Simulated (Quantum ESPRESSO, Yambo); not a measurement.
# Excitons of AgCl (Fm-3m) on ever denser meshes, part 2 of 3

Wanted: excitons and ε₂ of AgCl (Fm-3m), with cost.

Quantum ESPRESSO 7.5 and Yambo 5.3.0; PBE and many-body steps on it, plane waves. Known limits of the many-body steps: not at the basis limit; d shell near the gap, gap tends to lie low; no spin-orbit coupling in some runs; coarse k mesh; bindings not settled in the k mesh.

So far. Step 4 (Screening and self-energy, 4×4×4 mesh, 77 bands …): The gap on the mesh goes from 0.92 eV to 2.12 eV, a correction of +1.20 eV. Step 5 (Empty states on the mesh, 4×4×4 mesh, 46 bands): On this mesh the gap is 0.880 eV.

### 7. Excitons

Light makes an electron and a hole together. The Bethe-Salpeter equation adds their screened attraction and their exchange, in a window of bands around the gap.

This step: Bethe-Salpeter equation on PBE with a scissors shift with spin-orbit coupling, plane waves, norm-conserving pseudopotentials.

bse3.in

```
optics
bss
bse
em1s
dipoles
rim_cut
RandQpts= 1000000
RandGvec= 1 RL
Chimod= "HARTREE"
BSKmod= "SEX"
BSEmod= "resonant"
BSSmod= "d"
BSENGexx= 20 Ry
BSENGBlk= 4 Ry
% BSEQptR
 1 | 1 |
%
% BSEBands
 23 | 28 |
%
% BEnRange
 0 | 7 | eV
%
% BDmRange
 0.1 | 0.1 | eV
%
BEnSteps= 141
% BLongDir
 1 | 0 | 0 |
%
% BndsRnXs
 9 | 46 |
%
NGsBlkXs= 4 Ry
% LongDrXs
 1 | 1 | 1 |
%
% KfnQP_E
 1.407 | 1.0 | 1.0 |
%
WRbsWF
FFTGvecs= 33 Ry
```

Launch:

```bash
OMP_NUM_THREADS=2 mpirun -n 4 yambo -F bse3.in -J bse3 -C bse3 > bse3.log
```

What it wrote:

```text
 Yambo, version 5.3.0

 [02] CORE Variables Setup
 =========================

  [... cell, symmetries and grids as in the set-up ...]

  [02.05] Energies & Occupations
  ==============================

  [X] === General ===
  [X] Electronic Temperature                        :  0.000000  0.000000 [eV K]
  [X] Bosonic    Temperature                        :  0.000000  0.000000 [eV K]
  [X] Finite Temperature mode                       : no
  [X] El. density                                   :  0.59315E+24 [cm-3]
  [X] Fermi Level                                   :  7.729437 [eV]

  [X] === Gaps and Widths ===
  [X] Conduction Band Min                           :  0.879924 [eV]
  [X] Valence Band Max                              :  0.000000 [eV]
  [X] Filled Bands                                  :  26
  [X] Empty Bands                                   :   27   46
  [X] Direct Gap                                    :  3.020683 [eV]
  [X] Direct Gap localized at k                     :  1
  [X] Indirect Gap                                  :  0.879924 [eV]
  [X] Indirect Gap between kpts                     :  3  1
  [X] Last valence band width                       :  2.140759 [eV]
  [X] 1st conduction band width                     :  3.962846 [eV]

 [03] Transferred momenta grid and indexing
 ==========================================

 [BZ sampling] Q-grid is User defined and/or read from the database

 IBZ Q-points                                      :   8
 BZ  Q-points                                      :   64

 K/Q-points units:
 rlu = crystal or reduced units; cc = cartesian coordinates; iku = interal k-units

 Q [1]          [rlu]:  0.000000  0.000000  0.000000
 Q [2]          [rlu]: -0.30674E-16 -0.30674E-16  0.25000
 Q [3]          [rlu]:  0.61348E-16  0.61348E-16 -0.50000
 Q [4]          [rlu]:  0.86352E-17  0.25000      0.25000
 Q [5]          [rlu]:  0.16743E-16  0.25000      0.50000
 Q [6]          [rlu]:  0.61348E-16  0.25000     -0.25000
 Q [7]          [rlu]: -0.17270E-16 -0.50000     -0.50000
 Q [8]          [rlu]:  0.250000 -0.500000 -0.250000

  [03.01] X + BSE indexes
  =======================

   [03.01.01] Sigma indexes
   ========================

 [04] Coloumb potential Random Integration (RIM)
 ===============================================

  [04.01] RIM initialization
  ==========================

  * Diagonal components only detected *

  8 x (sBL volume)        :  0.104821 [a.u.]
  sBZ random points       :  1000000
  Points outside the sBZ  :   7987327
  RL volume               :  0.838566 [a.u.]
  Integrated volume       :  0.839896 [a.u.]

  [04.02] RIM integrals
  =====================

  Gamma point sphere radius             :  0.085526 [a.u.]
  Points outside the sphere             :   799513
  [Int_sBZ(q=0) 1/q^2]*(Vol_sBZ)^(-1/3) =:  7.764325
                                 should be <:  7.795600

  Summary of Coulomb integrals for non-metallic bands |Q|[au] RIM/Bare

  Q [1] 0.100000E-4 0.995988 * Q [2] 0.257233 1.066317
  Q [4] 0.297027 1.064767 * Q [6] 0.420059 1.027506
  Q [5] 0.492563 1.020475 * Q [3] 0.514466 1.018268
  Q [7] 0.594054 1.014976 * Q [8] 0.664172 1.011959

 [05] External/Internal QP corrections
 =====================================

 [QP_apply] Action to be applied: USER defined scissor

  [05.01]  QP corrections report
  ==============================

  [K+QP] === General ===
  [K+QP] Electronic Temperature                     :  0.000000  0.000000 [eV K]
  [K+QP] Bosonic    Temperature                     :  0.000000  0.000000 [eV K]
  [K+QP] Finite Temperature mode                    : no
  [K+QP] El. density                                :  0.59315E+24 [cm-3]
  [K+QP] Fermi Level                                :  0.000000 [eV]

  [K+QP] === Gaps and Widths ===
  [K+QP] Conduction Band Min                        :  2.286924 [eV]
  [K+QP] Valence Band Max                           :  0.000000 [eV]
  [K+QP] Filled Bands                               :  26
[...]

 [11] Game Over & Game summary
```

This step gave:

| Item | Value |
| --- | --- |
| transitions in the window | 512 |
| direct gap of the transition levels | 4.428 eV |
| lowest state | 3.812 eV |
| first strong exciton (over a fiftieth of the strongest listed) | 4.426 eV |
| binding of the lowest state below the direct gap | 0.6155 eV |
| Coulomb term of one mesh cell | 0.5829 eV |

The binding is 1.1 times the screened Coulomb term of one mesh cell (0.58 eV), so it is not shown settled.

The lowest state lies at 3.812 eV, 0.615 eV under the direct gap.

Lines within 3 meV are set at the lowest of them, and the highest group, which the list may cut short, is left out. Lines of the exciton spectrum (strongest = 100):

```csv
position (eV),lines merged,"strength, relative"
3.812,3,0.0
3.822,3,0.0
3.870,2,0.0
4.262,3,0.0
4.266,3,0.0
4.376,2,0.0
4.421,1,0.0
4.426,3,100
```

The ε₂ has structure finer than the step of the table below, so its rows give means over 0.2 eV, whole bins alone (the curve runs from 0 to 7 eV). Peaks (eV: height): BSE 4.45: 15.7, 5.70: 14.2; no electron-hole interaction 5.05: 11.8, 5.70: 4.96, 6.30: 16.6.

Field along x; broadening 0.1 eV; transition window only. Limits: finite bands, cutoff and mesh; d shell near the gap, gap tends to lie low; coarse k mesh; exciton not shown settled in the k mesh. ε₂ against photon energy; means over each step:

```csv
photon energy (eV),BSE,no electron-hole interaction
0.2,0.0160,0.0121
0.4,0.0175,0.0130
0.6,0.0191,0.0141
0.8,0.0211,0.0152
1.0,0.0233,0.0166
1.2,0.0259,0.0181
1.4,0.0290,0.0199
1.6,0.0327,0.0220
1.8,0.0372,0.0244
2.0,0.0427,0.0272
2.2,0.0496,0.0305
2.4,0.0584,0.0346
2.6,0.0698,0.0395
2.8,0.0852,0.0456
3.0,0.107,0.0533
3.2,0.138,0.0633
3.4,0.187,0.0766
3.6,0.270,0.0950
3.8,0.433,0.121
4.0,0.832,0.162
4.2,2.37,0.231
4.4,10.9,0.365
4.6,7.46,0.695
4.8,1.99,2.00
5.0,1.98,8.58
5.2,3.81,5.00
5.4,3.03,1.78
5.6,8.23,3.33
5.8,9.61,3.32
6.0,2.60,3.08
6.2,0.865,11.3
6.4,0.442,11.2
6.6,0.279,2.56
6.8,0.201,0.925
```

### 8. Empty states on the mesh, 6×6×6 mesh, 46 bands

This step: Quantum ESPRESSO 7.5; DFT, PBE with spin-orbit coupling, plane waves, norm-conserving pseudopotentials.

pw.in

```
&control
  calculation = 'nscf'
  prefix = 'x'
  outdir = 'o'
  pseudo_dir = 'pseudo'
/
&system
  ibrav = 0
  nat = 2
  ntyp = 2
  ecutwfc = 74.0
  nbnd = 46
  force_symmorphic = .true.
  noncolin = .true.
  lspinorb = .true.
/
&electrons
  conv_thr = 1e-9
  electron_maxstep = 80
  diago_full_acc = .true.
  diago_thr_init = 5e-6
/
ATOMIC_SPECIES
  Ag 107.87 Ag.upf
  Cl 35.45 Cl.upf
CELL_PARAMETERS angstrom
  0.0000000000 2.7985000000 2.7985000000
  2.7985000000 0.0000000000 2.7985000000
  2.7985000000 2.7985000000 -0.0000000000
ATOMIC_POSITIONS crystal
  Ag 0.0000000000 0.0000000000 0.0000000000
  Cl 0.5000000000 0.5000000000 0.5000000000
K_POINTS automatic
  6 6 6 0 0 0
```

Launch:

```bash
OMP_NUM_THREADS=1 mpirun -n 8 pw.x -nk 4 -in pw.in > pw.out
```

What it wrote:

```text
[banner, memory and clock lines left out]
Program PWSCF v.7.5 starts

     Atomic positions and unit cell read from directory:
     o/x.save/

     Message from routine setup:
     using ibrav=0 with symmetry is DISCOURAGED, use correct ibrav instead

     bravais-lattice index     =            0
     lattice parameter (alat)  =       7.4789  a.u.
     unit-cell volume          =     295.8030 (a.u.)^3
     number of atoms/cell      =            2
     number of atomic types    =            2
     number of electrons       =        26.00
[...]
k = 0.1179 0.1179-0.1179 (  3182 PWs)   bands (ev):

[...]
22.5883  22.5883  23.9563  23.9563  24.1867  24.1867

          k = 0.2357 0.2357-0.2357 (  3173 PWs)   bands (ev):

[...]
7.3663   7.3663  11.3682  11.3682  14.6581  14.6581  15.9370  15.9370
    16.1539  16.1539  20.2605  20.2605  20.2821  20.2821  20.3619  20.3619
    24.6648  24.6648  26.4538  26.4539  26.9691  26.9760

          k =-0.3536-0.3536 0.3536 (  3178 PWs)   bands (ev):

     [... further k-points ...]

     highest occupied, lowest unoccupied level (ev):     7.7294    8.6094

     XML data file, pseudopotentials, collected wavefunctions
```

Run time: 6.8 s. Hardware: 8 MPI ranks; peak memory 0.49 GiB; 54 s of CPU time.

This step gave:

```yaml
gap: 0.8799 eV
k_of_the_valence_top: 0, 0, -0.5
k_of_the_conduction_bottom: 0, 0, 0
least_direct_gap: 3.021 eV
k_points_computed: 16
lowest_point_of_the_top_converged_band_above_the_valence_top: 13.40 eV
```

On this mesh the gap is 0.880 eV.

### 9. Conversion and set-up

This step: Yambo 5.3.0; conversion and set-up on PBE with spin-orbit coupling, plane waves, norm-conserving pseudopotentials.

Launch:

```bash
(cd o/x.save; p2y > p2y.log; mv SAVE ../..); yambo > setup.log
```

What it wrote:

```text
 Yambo, version 5.3.0

 [02] CORE Variables Setup
 =========================

  [02.01] Unit cells
  ==================

  Cell kind             :  FCC
  Atoms in the cell     :  Ag  Cl
  number of Ag atoms    :  1
  number of Cl atoms    :  1

  List of atomic masses
  Mass of Ag    :  107.8700
  Mass of Cl    :  35.45000

  List of atomic coordinates    : [cc]
  Ag1       :  0.000000  0.000000  0.000000  order 1
  Cl1       :  5.288399  5.288399  5.288399  order 2

  Alat factors          :  5.288399  5.288399  5.288399 [a.u.]
  Direct lattice volume :  295.8030 [a.u.]
[...]
Q [ 1]         [rlu]:  0.000000  0.000000  0.000000
 Q [ 2]         [rlu]:  0.75378E-17 -0.63400E-17  0.16667
 Q [ 3]         [rlu]:  0.15076E-16 -0.12680E-16  0.33333
[...]
Q [ 8]         [rlu]:  0.61348E-16  0.16667     -0.33333
 Q [ 9]         [rlu]: -0.10681E-16  0.16667     -0.16667
 Q [10]         [rlu]:  0.11514E-16  0.33333      0.33333
     [... 4 further rows ...]
 Q [15]         [rlu]:  0.166667  0.333333 -0.333333
 Q [16]         [rlu]:  0.166667 -0.500000 -0.333333

  [03.01] X indexes
  =================

   [03.01.01] Sigma indexes
   ========================

 [06] Game Over & Game summary
```

### 10. k mesh (6×6×6)

This step: Bethe-Salpeter equation on PBE with a scissors shift with spin-orbit coupling, plane waves, norm-conserving pseudopotentials.

bse5.in is the same as bse3.in of step 7.

Launch:

```bash
OMP_NUM_THREADS=2 mpirun -n 4 yambo -F bse5.in -J bse5 -C bse5 > bse5.log
```

What it wrote:

```text
 Yambo, version 5.3.0

 [02] CORE Variables Setup
 =========================

  [... cell, symmetries and grids as in the set-up ...]

  [02.05] Energies & Occupations
  ==============================

  [X] === General ===
  [X] Electronic Temperature                        :  0.000000  0.000000 [eV K]
  [X] Bosonic    Temperature                        :  0.000000  0.000000 [eV K]
  [X] Finite Temperature mode                       : no
  [X] El. density                                   :  0.59315E+24 [cm-3]
  [X] Fermi Level                                   :  7.729437 [eV]

  [X] === Gaps and Widths ===
  [X] Conduction Band Min                           :  0.879924 [eV]
  [X] Valence Band Max                              :  0.000000 [eV]
  [X] Filled Bands                                  :  26
  [X] Empty Bands                                   :   27   46
  [X] Direct Gap                                    :  3.020683 [eV]
  [X] Direct Gap localized at k                     :  1
  [X] Indirect Gap                                  :  0.879924 [eV]
  [X] Indirect Gap between kpts                     :   4   1
  [X] Last valence band width                       :  2.140759 [eV]
  [X] 1st conduction band width                     :  3.883336 [eV]

 [03] Transferred momenta grid and indexing
 ==========================================

 [BZ sampling] Q-grid is User defined and/or read from the database

 IBZ Q-points                                      :  16
 BZ  Q-points                                      :  216

 K/Q-points units:
 rlu = crystal or reduced units; cc = cartesian coordinates; iku = interal k-units

 Q [ 1]         [rlu]:  0.000000  0.000000  0.000000
 Q [ 2]         [rlu]:  0.75378E-17 -0.63400E-17  0.16667
[...]
X matrix size                                    :   59
  X band range                                     :    9   46
  X e/h energy range                               : -1.000000 -1.000000 [eV]
  X Time ordering                                  : T
  X Hxc Kernel                                     : HARTREE
  X Drude frequency                                :  0.000000  0.000000
  X poles                                          :  100.0000 [o/o]
  RL vectors in the sum                            :   965
  [r,Vnl] included                                 : yes
  Field direction                                  :  0.577350E-5  0.577350E-5  0.577350E-5
  BZ energy Double Grid                            : no
  BZ energy DbGd points                            : 0
  BZ Q point size factor                           : -1.000000
  X Optical Averaged directions                    : none

 [08] Bethe Salpeter Equation driver
 ===================================

  [08.01] Bethe Salpeter Equation @q1
  ===================================

   [08.01.01] Transition pre-analysis @q1
   ======================================

   [08.01.02] Transition Groups build-up @q1
   =========================================

   [BSK] Transition groups (total):   32
   [BSK] Size (resonant):  1728
   [BSK]         (total):  1728
   [BSK] N. of matrices :  1

   [08.01.03] Loading Dipoles @q1
   ==============================

   [08.01.04] Independent Particles properties @q1
   ===============================================

   ==========================================================

   [BSE] Exchange components :   531
   [BSE] Correlation components :    59   331

    [08.01.05.01] Screened interaction header I/O
    =============================================

    [08.01.05.02] Main kernel loop
    ==============================

    [08.01.05.03] Wave-Function Phases
    ==================================

    [BSE] WF phases found       :  28.86285 [o/o]

   [08.01.06] BSE solver(s) @q1
   ============================

   [08.01.07] Diago Solver @q1
   ===========================

 [11] Game Over & Game summary
```

Numbers from this step:

```yaml
transitions_in_the_window: 1728
direct_gap_of_the_transition_levels: 4.428 eV
lowest_state: 3.916 eV
first_strong_exciton_over_a_fiftieth_of_the_strongest_listed: 4.186 eV
binding_of_the_lowest_state_below_the_direct_gap: 0.5116 eV
coulomb_term_of_one_mesh_cell: 0.4114 eV
```

The binding is 1.2 times the screened Coulomb term of one mesh cell (0.41 eV), so it is not shown settled.

The lowest state lies at 3.916 eV, 0.512 eV under the direct gap.

(Continued in part 3 of 3.)

[Paths, hosts, dates, memory and timing lines, banners, echoed tables and standing remarks are left out of the program output.]

[Logs are printed without paths, hosts, clocks, repeated set-up lines and the standing remarks that a program may print on its own settings, such as how far it seeks lower states.]

[Runs of the session that timed out or met a known fault of the program may be left out.]

[Hosts, paths, dates, database ids (printed as entryN), source tags and the programs' standing remarks are cut or masked in the printed files.]
